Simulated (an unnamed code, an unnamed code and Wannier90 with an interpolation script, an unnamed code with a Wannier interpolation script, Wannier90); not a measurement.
Related calculations, starting from SrTiO3 (Tausonite).

The structure is cubic, space group Pm-3m (No. 221). The conventional cell has a = 3.905 Å, b = 3.905 Å, c = 3.905 Å, α = 90.00°, β = 90.00°, γ = 90.00°. Nearest to Sr lie 12 O at 2.76 Å. Nearest to Ti lie 6 O at 1.95 Å. Nearest to O lie 2 Ti at 1.95 Å and 4 Sr at 2.76 Å. Farther neighbours and most contacts between anions are not listed.

```yaml
crystal:
  lattice:
    - [3.90528, 0.00000, 0.00000]
    - [0.00000, 3.90528, 0.00000]
    - [0.00000, 0.00000, 3.90528]
  atoms:
    - { symbol: Sr, position: [0.50000, 0.50000, 0.50000] }
    - { symbol: Ti, position: [0.00000, 0.00000, 0.00000] }
    - { symbol: O, position: [0.50000, 0.00000, 0.00000] }
    - { symbol: O, position: [0.00000, 0.50000, 0.00000] }
    - { symbol: O, position: [0.00000, 0.00000, 0.50000] }
```

Geometry: measured cell, hydrostatic strain, ions relaxed with LDA. The runs that relaxed it are not among those shown. PAW set soft_2, made with PBE.

Wannier-interpolated G0W0 bands on LDA under hydrostatic strain (4×4×4 mesh, 200 empty bands, screening to 130 eV); levels count from the valence top. The strain is equal on all axes where it is called hydrostatic, and the count of bands follows a fixed energy. Program: unnamed code.

| run | strain (%) | LDA gap (eV) | G0W0 gap (eV) |
| --- | --- | --- | --- |
| -2 % | -2 | 1.868 | 3.609 |
| -1 % | -1 | 1.816 | 3.526 |
| +0 % | 0 | 1.763 | 3.441 |
| +2 % | 2 | 1.657 | 3.259 |

Question: Fit the last column against the strain by a straight line and predict the withheld run, +1 % (strain = 1). How good is the prediction?

Least squares: the means are x = -0.25 and y = 3.459 eV; Σ(x − x̄)(y − ȳ) = -0.7673 and Σ(x − x̄)² = 8.75, so the slope is -0.08769.

G0W0: 3.437 −0.0877 x eV, with an r.m.s. residual of 0.003 eV. It predicts 3.349 eV; the run gave 3.350 eV, a miss of +0.001 eV, 0 % of the range of the series. The prediction is good.

The slopes are −53 (LDA) and −88 (G0W0) meV per % of length; a third of that, times 100, is the volume deformation potential of the gap, -2.9 eV in G0W0.

Limits: not at the basis limit; no spin-orbit coupling; coarse k mesh.

Wall times in the study that this comes from, which may hold more runs than are used here (LDA, SrTiO3, 5 atoms), on shared hosts:

| program | run | k-mesh | cutoff | empty bands | screening cutoff | frequencies | hardware | runs | wall time |
| --- | --- | --- | --- | --- | --- | --- | --- | --- | --- |
| unnamed code | SCF and bands | 4×4×4 | 420 eV | – | – | – | 14 threads of Arm Neoverse V2 | 5 | 1.3 to 1.6 s each |
| unnamed code | SCF and Wannier overlaps | 4×4×4 | 420 eV | – | – | – | 14 threads of Arm Neoverse V2 | 5 | 3 to 3.5 s each |
| unnamed code | G0W0 | 4×4×4 | 420 eV | 200 | 130 eV | contour deformation | 14 threads of Arm Neoverse V2 | 1 | 26 s |
| unnamed code | G0W0 | 4×4×4 | 420 eV | 206 | 130 eV | contour deformation | 14 threads of Arm Neoverse V2 | 1 | 23 s |
| unnamed code | G0W0 | 4×4×4 | 420 eV | 194 | 130 eV | contour deformation | 14 threads of Arm Neoverse V2 | 1 | 21 s |
| unnamed code | G0W0 | 4×4×4 | 420 eV | 212 | 130 eV | contour deformation | 14 threads of Arm Neoverse V2 | 1 | 30 s |
| unnamed code | G0W0 | 4×4×4 | 420 eV | 188 | 130 eV | contour deformation | 14 threads of Arm Neoverse V2 | 1 | 20 s |

Each time is that of one step. Some steps read the files of earlier runs, which need not all be listed here.

[Paths, hosts, dates, memory and timing lines, banners, echoed tables and standing remarks are left out of the program output.]

[Logs are printed without paths, hosts, clocks, repeated set-up lines and the standing remarks that a program may print on its own settings, such as how far it seeks lower states.]

[Runs of the session that timed out or met a known fault of the program may be left out.]

[Hosts, paths, dates, database ids (printed as entryN), source tags and the programs' standing remarks are cut or masked in the printed files.]
